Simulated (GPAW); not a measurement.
# How the form of the self-energy moves the gap of AlN (F-43m)

Aim: compare treatments of exchange, screening and correlation for the gap of AlN (F-43m).

Main program and level: GPAW 26.7.0; LDA and many-body steps on it, plane waves.

### Step 1. The starting structure

It takes space group F-43m (No. 216, cubic). Conventional cell: a = 4.368 Å, b = 4.368 Å, c = 4.368 Å, α = 90.00°, β = 90.00°, γ = 90.00°. Nearest to Al lie 4 N at 1.89 Å. N has 4 Al at 1.89 Å nearest. Farther neighbours and most contacts between anions are not listed.

Structure file:

```cif
data_structure
_symmetry_space_group_name_H-M 'P 1'
_symmetry_Int_Tables_number 1
_cell_length_a 3.0886
_cell_length_b 3.0886
_cell_length_c 3.0886
_cell_angle_alpha 60.000
_cell_angle_beta 60.000
_cell_angle_gamma 60.000
_cell_volume 20.83
loop_
_atom_site_label
_atom_site_type_symbol
_atom_site_fract_x
_atom_site_fract_y
_atom_site_fract_z
_atom_site_occupancy
Al1 Al 0.00000 0.00000 0.00000 1
N2 N 0.75000 0.75000 0.75000 1
```

The cell and positions are those that the Materials Project relaxed with its own functionals (PBE, PBE+U or r2SCAN), kept fixed. This is not the form that AlN usually takes at ambient conditions.

### Step 2. Empty states on the mesh, 6×6×6 mesh, 119 bands

This step: GPAW 26.7.0; DFT, LDA, plane waves, PAW.

The sums over transitions need many empty states on a uniform mesh; this step solves for them.

run.py

```python
import json
import numpy as np
from gpaw.mpi import world
from gpaw import GPAW

calc = GPAW('gs.gpw').fixed_density(kpts={'size': (6, 6, 6), 'gamma': True},
    parallel={'domain': 1, 'band': 1},
    txt='nscf.txt')
calc.diagonalize_full_hamiltonian(nbands=119)
calc.write('full.gpw', mode='all')
res = {}
kpts = calc.get_ibz_k_points()
res['kpts'] = kpts
res['eigenvalues'] = [calc.get_eigenvalues(kpt=k) for k in range(len(kpts))]
res['n_electrons'] = calc.get_number_of_electrons()

if world.rank == 0:
    with open('result.json', 'w') as f:
        json.dump(res, f, default=lambda x: x.tolist())
```

Run with:

```
mpirun -n 8 gpaw python run.py
```

Numbers of over 12 decimals in the logs are rounded to 6 here.

The log of the run:

```text
Diagonalizing LCAO Hamiltonian
Converting LCAO to pw mode
convergence criteria:
- Maximum integral of absolute [eigenst]ate change: 4e-08 eV^2 / valence electron
maximum number of iterations: 100

SCF iterations
|iter     |     time |      energy | eigst |  dens |
|iter:   1|  |             | +1.24 |       |
|iter:   2|  |             | -0.15 |       |
|iter:   3|  |             | -2.00 |       |
|iter:   4|  |             | -3.90 |       |
|iter:   5|  |             | -5.59 |       |
|iter:   6|  |             | -7.25 |       |
|iter:   7|  |             | -8.07c|       |
SCF steps: 7
  __  _  _
 | _ |_)|_||  |
 |__||  | ||/\| - 26.7.0

Input parameters:
  mode=PW(ecut=600.0),
  convergence={'density': 1e-06, 'bands': -3},
  gpts=array([18, 18, 18]),
  kpts=MonkhorstPack(size=(6, 6, 6), gamma=True),
  maxiter=100,
  nbands=11,
  occupations=Occupations(name='fermi-dirac', width=0.001, fixmagmom=False),
  parallel={'domain': 1, 'band': 1},
  xc=XC(name='LDA')
Matrix size: 725x725
# Writing to full.gpw (mode='all')
  [... matrices ...]

timing:  # [seconds]
  Total: 0.861  # ━━━━━━━━━━━━━━━━━━━━━━━━━━━━━━━━━━━━━━━━━━━━━━━━━━━━━━━━━━━
```

Elapsed: 4.5 s, on 8 MPI ranks of Intel Xeon Platinum 8488C (Sapphire Rapids), shared host; peak memory 1.6 GiB; 33 s of CPU time.

This step gave:

| Property | Result |
| --- | --- |
| gap | 3.236 eV |
| k of the valence top | 0, 0, 0 |
| k of the conduction bottom | 0.5, 0.5, 0 |
| least direct gap | 4.250 eV |
| k points computed | 16 |
| lowest point of the top converged band, above the valence top | 165.0854 eV |

On this mesh the gap is 3.236 eV.

### Step 3. G0W0, Godby-Needs plasmon pole

G0W0 replaces the xc potential by the self-energy, built once from these orbitals. Only a window of levels is corrected, while the sums run over the empty bands that the input names.

This step: G0W0 with a vertex from the rALDA kernel on LDA, plane waves, PAW.

run.py

```python
import json
import numpy as np
from gpaw.mpi import world
from gpaw.response.g0w0 import G0W0

gw = G0W0('full.gpw',
    filename='gw',
    kpts=[0, 12],
    bands=(2, 6),
    ecut=175,
    nbands=109,
    integrate_gamma='WS',
    ppa=True,
    xc='rALDA',
    fxc_mode=None,
    fxc_modes=['GWP', 'GWS', 'GWG'],
    do_GW_too=True)
gw.calculate()
res = {mode: {k: v for k, v in r.items() if k != 'sigma_eskwn'}
       for mode, r in gw.all_results.items()}

if world.rank == 0:
    with open('result.json', 'w') as f:
        json.dump(res, f, default=lambda x: x.tolist())
```

Run with:

```
mpirun -n 8 gpaw python run.py
```

The log of the run:

```text
Using integrator: PointIntegrator
FrequencyGridDescriptor(from 0.000+0.000j to 0.000+27.211j eV, 2 points)
Nonperiodic BCs:  [False False False]
Using integrator: PointIntegrator
FrequencyGridDescriptor(from 0.000+0.000j to 0.000+27.211j eV, 2 points)
Nonperiodic BCs:  [False False False]
  ___  _ _ _
 |   || | | |
 | | || | | |
 |__ ||_____|
 |___|

BZ k-points: Symmetries present (total): 24

  [... matrices ...]
216 k-points: 6 x 6 x 6 Monkhorst-Pack grid + [1/12,1/12,1/12]
16 k-points in the irreducible part of the Brillouin zone
       k-points in crystal coordinates                weights
   0:     0.00000000    0.00000000    0.00000000          1/216
   1:     0.16666667    0.16666667    0.00000000          6/216
   2:     0.16666667    0.16666667    0.16666667          8/216
   3:     0.33333333    0.16666667    0.16666667         12/216
   4:     0.33333333    0.33333333   -0.33333333         12/216
   5:     0.33333333    0.33333333    0.00000000          6/216
   6:     0.33333333    0.33333333    0.16666667         24/216
   7:     0.33333333    0.33333333    0.33333333          8/216
   8:     0.50000000    0.33333333   -0.33333333         24/216
   9:     0.50000000    0.33333333   -0.16666667         12/216
          ...
  15:     0.50000000    0.50000000    0.50000000          4/216

Distributing spins, k-points and bands (1 x 2 x 4) over 8 processes
Number of blocks: 1

Quasi particle states:
k-points (IBZ indices): [0, 12]
Band range: (2, 6)
  [... matrices ...]
Computational parameters:
Plane wave cut-off: 175 eV
Number of bands: 109
Coulomb cutoff: None
Broadening: 0.1 eV

fxc modes: GW, GWG, GWP, GWS
Kernel: rALDA
Using Godby-Needs plasmon-pole approximation:
  Fitting energy: i*E0, E0 = 1.000 Hartree
Summing all q:

Calculating screened Coulomb potential
No Coulomb truncation
FrequencyGridDescriptor(from 0.000+0.000j to 0.000+27.211j eV, 2 points)
Removing empty qpoint cache files...

Calculating chi0 body with:
    Ground state adapter containing:
    Number of spins: 1
    Number of kpoints: 216
    Number of irreducible kpoints: 16
    Number of completely occupied states: 4
    Number of partially occupied states: 4
    Occupied states memory: 0.35595703125 M / cpu

    Linear response parametrization:
    q_c: [1.3877787807814457e-17, 1.3877787807814457e-17, 1.3877787807814457e-17]
    Number of frequency points: 2
    Planewave cutoff: 175.0
    Number of bands: 109
    Number of planewaves: 113
    Broadening (eta): 1e-06
    comm.size: 8
    kncomm.size: 8
    blockcomm.size: 1

    Memory estimate of potentially large arrays:
        chi0_wGG: 0.389679 M / cpu
Integrating chi0 body.

Symmetries of q_c:
    Direct symmetries (Uq -> q): 24
    Indirect symmetries (TUq -> q): 24
In total 48 allowed symmetries.

  [... matrices ...]
16 groups of equivalent kpoints. 92.592593% reduction.

Integral kind: response function
Integrating chi0 head and wings.

Symmetries of q_c:
    Direct symmetries (Uq -> q): 24
    Indirect symmetries (TUq -> q): 24
In total 48 allowed symmetries.

  [... matrices ...]
16 groups of equivalent kpoints. 92.592593% reduction.

Integral kind: response function wings
Calculating rALDA kernel at 175.0 eV cutoff
q point 0 complete
q point 1 complete
q point 2 complete
q point 3 complete
q point 4 complete
q point 5 complete
q point 6 complete
q point 7 complete
q point 8 complete
q point 9 complete
q point 10 complete
[... the further q-points ...]

Results:
f:      Occupation numbers
eps:     KS-eigenvalues [eV]
vxc:     KS vxc [eV]
exx:     Exact exchange [eV]
sigma:   Self-energies [eV]
dsigma:  Self-energy derivatives
Z:       Renormalization factors
qp:      QP-energies [eV]

k-point 0 (0): (0.000, 0.000, 0.000)                GWP
band       f     eps     vxc     exx   sigma  dsigma       Z      qp
                                                                  GWP
   2   1.000   5.693 -17.874 -21.641   2.886  -0.285   0.778   5.007
   3   1.000   5.693 -17.874 -21.641   2.886  -0.285   0.778   5.007
   4   0.000   9.943 -14.773  -9.994  -3.908  -0.236   0.809  10.647
   5   0.000  18.050 -13.461  -6.747  -5.243  -0.227   0.815  19.249
                                                                  GWS
   2   1.000   5.693 -17.874 -21.641   3.086  -0.245   0.804   5.146
   3   1.000   5.693 -17.874 -21.641   3.086  -0.245   0.804   5.146
[...]
GWG
[...]
GW
[...]
k-point 1 (12): (0.500, 0.500, 0.000)                GWP
band       f     eps     vxc     exx   sigma  dsigma       Z      qp
                                                                  GWP
[...]
GWS
[...]
GWG
[...]
GW
[...]
3   1.000   3.908 -16.755 -21.127   3.141  -0.271   0.787   2.939
   4   0.000   8.928 -10.624  -5.987  -3.757  -0.193   0.838   9.666
   5   0.000  14.109 -11.807  -6.115  -4.345  -0.190   0.841  15.242
```

The job ended after 96 s (8 MPI ranks; peak memory 3 GiB; 13 min of CPU time).

This step gave:

- gap with the vertex in the polarisability: 4.508 eV
- gap with the vertex in the self-energy: 5.088 eV
- gap with the vertex in both: 4.902 eV
- G0W0 gap on the points computed: 4.722 eV
- least direct G0W0 gap on the computed points: 5.828 eV
- Z at the valence top: 0.7895
- Z at the conduction bottom: 0.8384
- starting gap on the mesh: 3.236 eV
- k of the valence top: 0, 0, 0
- k of the conduction bottom: 0.5, 0.5, 0

The gap on the mesh goes from 3.24 eV to 4.72 eV, a correction of +1.49 eV.

### Step 4. G0W0 with rALDA vertex

Changes to run.py since step 3:

```diff
@@ -9,4 +9,4 @@
     bands=(2, 6),
-    ecut=175,
-    nbands=109,
+    ecut=105,
+    nbands=50,
     integrate_gamma='WS',
@@ -14,5 +14,3 @@
     xc='rALDA',
-    fxc_mode=None,
-    fxc_modes=['GWP', 'GWS', 'GWG'],
-    do_GW_too=True)
+    fxc_mode='GWG')
 gw.calculate()
```

Run with:

```
mpirun -n 8 gpaw python run.py
```

The log of the run:

```text
Using integrator: PointIntegrator
FrequencyGridDescriptor(from 0.000+0.000j to 0.000+27.211j eV, 2 points)
Nonperiodic BCs:  [False False False]
Using integrator: PointIntegrator
FrequencyGridDescriptor(from 0.000+0.000j to 0.000+27.211j eV, 2 points)
Nonperiodic BCs:  [False False False]
  ___  _ _ _
 |   || | | |
 | | || | | |
 |__ ||_____|
 |___|

BZ k-points: Symmetries present (total): 24

  [... matrices ...]
216 k-points: 6 x 6 x 6 Monkhorst-Pack grid + [1/12,1/12,1/12]
16 k-points in the irreducible part of the Brillouin zone
       k-points in crystal coordinates                weights
   0:     0.00000000    0.00000000    0.00000000          1/216
   1:     0.16666667    0.16666667    0.00000000          6/216
   2:     0.16666667    0.16666667    0.16666667          8/216
[...]
9:     0.50000000    0.33333333   -0.16666667         12/216
          ...
  15:     0.50000000    0.50000000    0.50000000          4/216

Distributing spins, k-points and bands (1 x 2 x 4) over 8 processes
Number of blocks: 1

Quasi particle states:
k-points (IBZ indices): [0, 12]
Band range: (2, 6)
  [... matrices ...]
Computational parameters:
Plane wave cut-off: 105 eV
Number of bands: 50
Coulomb cutoff: None
Broadening: 0.1 eV

fxc modes: GWG
Kernel: rALDA
Using Godby-Needs plasmon-pole approximation:
  Fitting energy: i*E0, E0 = 1.000 Hartree
Summing all q:

Calculating screened Coulomb potential
No Coulomb truncation
FrequencyGridDescriptor(from 0.000+0.000j to 0.000+27.211j eV, 2 points)
Removing empty qpoint cache files...

Calculating chi0 body with:
    Ground state adapter containing:
    Number of spins: 1
    Number of kpoints: 216
    Number of irreducible kpoints: 16
    Number of completely occupied states: 4
[...]
Linear response parametrization:
    q_c: [1.3877787807814457e-17, 1.3877787807814457e-17, 1.3877787807814457e-17]
    Number of frequency points: 2
    Planewave cutoff: 105.0
    Number of bands: 50
    Number of planewaves: 59
    Broadening (eta): 1e-06
    comm.size: 8
    kncomm.size: 8
    blockcomm.size: 1

    Memory estimate of potentially large arrays:
        chi0_wGG: 0.106232 M / cpu
Integrating chi0 body.

Symmetries of q_c:
    Direct symmetries (Uq -> q): 24
    Indirect symmetries (TUq -> q): 24
In total 48 allowed symmetries.

  [... matrices ...]
16 groups of equivalent kpoints. 92.592593% reduction.

Integral kind: response function
Integrating chi0 head and wings.

Symmetries of q_c:
    Direct symmetries (Uq -> q): 24
    Indirect symmetries (TUq -> q): 24
In total 48 allowed symmetries.

  [... matrices ...]
16 groups of equivalent kpoints. 92.592593% reduction.

Integral kind: response function wings
Calculating rALDA kernel at 105.0 eV cutoff
q point 0 complete
q point 1 complete
q point 2 complete
[...]
q point 9 complete
q point 10 complete
[... the further q-points ...]

Results:
f:      Occupation numbers
eps:     KS-eigenvalues [eV]
vxc:     KS vxc [eV]
exx:     Exact exchange [eV]
sigma:   Self-energies [eV]
dsigma:  Self-energy derivatives
Z:       Renormalization factors
qp:      QP-energies [eV]

k-point 0 (0): (0.000, 0.000, 0.000)                GWG
band       f     eps     vxc     exx   sigma  dsigma       Z      qp
                                                                  GWG
   2   1.000   5.693 -17.874 -21.641   3.374  -0.256   0.796   5.379
   3   1.000   5.693 -17.874 -21.641   3.374  -0.256   0.796   5.379
   4   0.000   9.943 -14.773  -9.994  -3.306  -0.204   0.831  11.167
[...]
k-point 1 (12): (0.500, 0.500, 0.000)                GWG
band       f     eps     vxc     exx   sigma  dsigma       Z      qp
                                                                  GWG
[...]
4   0.000   8.928 -10.624  -5.987  -3.212  -0.177   0.850  10.139
   5   0.000  14.109 -11.807  -6.115  -3.805  -0.177   0.849  15.712
```

Run time: 24 s. Hardware: 8 MPI ranks; peak memory 2.5 GiB; 3.2 min of CPU time.

Numbers from this step:

- quasiparticle gap on the points computed: 4.759 eV
- least direct quasiparticle gap on the computed points: 5.787 eV
- Z at the valence top: 0.7963
- Z at the conduction bottom: 0.8496
- starting gap on the mesh: 3.236 eV
- k of the valence top: 0, 0, 0
- k of the conduction bottom: 0.5, 0.5, 0

Against G0W0 in GPAW (6×6×6 mesh, 109 bands, screening to 175 eV, Godby-Needs plasmon pole), the gap moves by +0.037 eV.

### Step 5. Side by side

Times are wall times on 8 MPI ranks of Intel Xeon Platinum 8488C (Sapphire Rapids), shared host, good to a factor of about two.

```csv
run,mesh,bands,screening cutoff (eV),DFT gap (eV),gap on the mesh (eV),direct (eV),time
"G0W0, Godby-Needs plasmon pole",6×6×6,109,175,3.236,4.722,5.828,96 s
G0W0 with rALDA vertex,6×6×6,50,105,3.236,4.759,5.787,24 s
```

### Step 6. Outcome

| Property | Result |
| --- | --- |
| G0W0, Godby-Needs plasmon pole | 4.722 eV |
| G0W0 with rALDA vertex | 4.759 eV |
| known limits | not at the basis limit |

G0W0 with rALDA vertex: +0.037 eV against G0W0, Godby-Needs plasmon pole, at other bands or cutoff, so not like for like. With the rALDA kernel as a vertex the gap is 4.51 eV (in the polarisability), 5.09 eV (in the self-energy) and 4.90 eV (in both), against 4.72 eV without. Bands and cutoff are finite, so the gap is not at the basis limit. The miss can reach some tenths of an eV and take either sign; the mesh is an error of its own. These stock PAW sets were not made for GW. In the G0W0 runs levels were corrected at 2 k points alone, so a gap called «on the mesh» is the least over those, and an edge elsewhere would be missed.

[Paths, hosts, dates, memory and timing lines, banners, echoed tables and standing remarks are left out of the program output.]

[Logs are printed without paths, hosts, clocks, repeated set-up lines and the standing remarks that a program may print on its own settings, such as how far it seeks lower states.]

[Runs of the session that timed out or met a known fault of the program may be left out.]

[Hosts, paths, dates, database ids (printed as entryN), source tags and the programs' standing remarks are cut or masked in the printed files.]
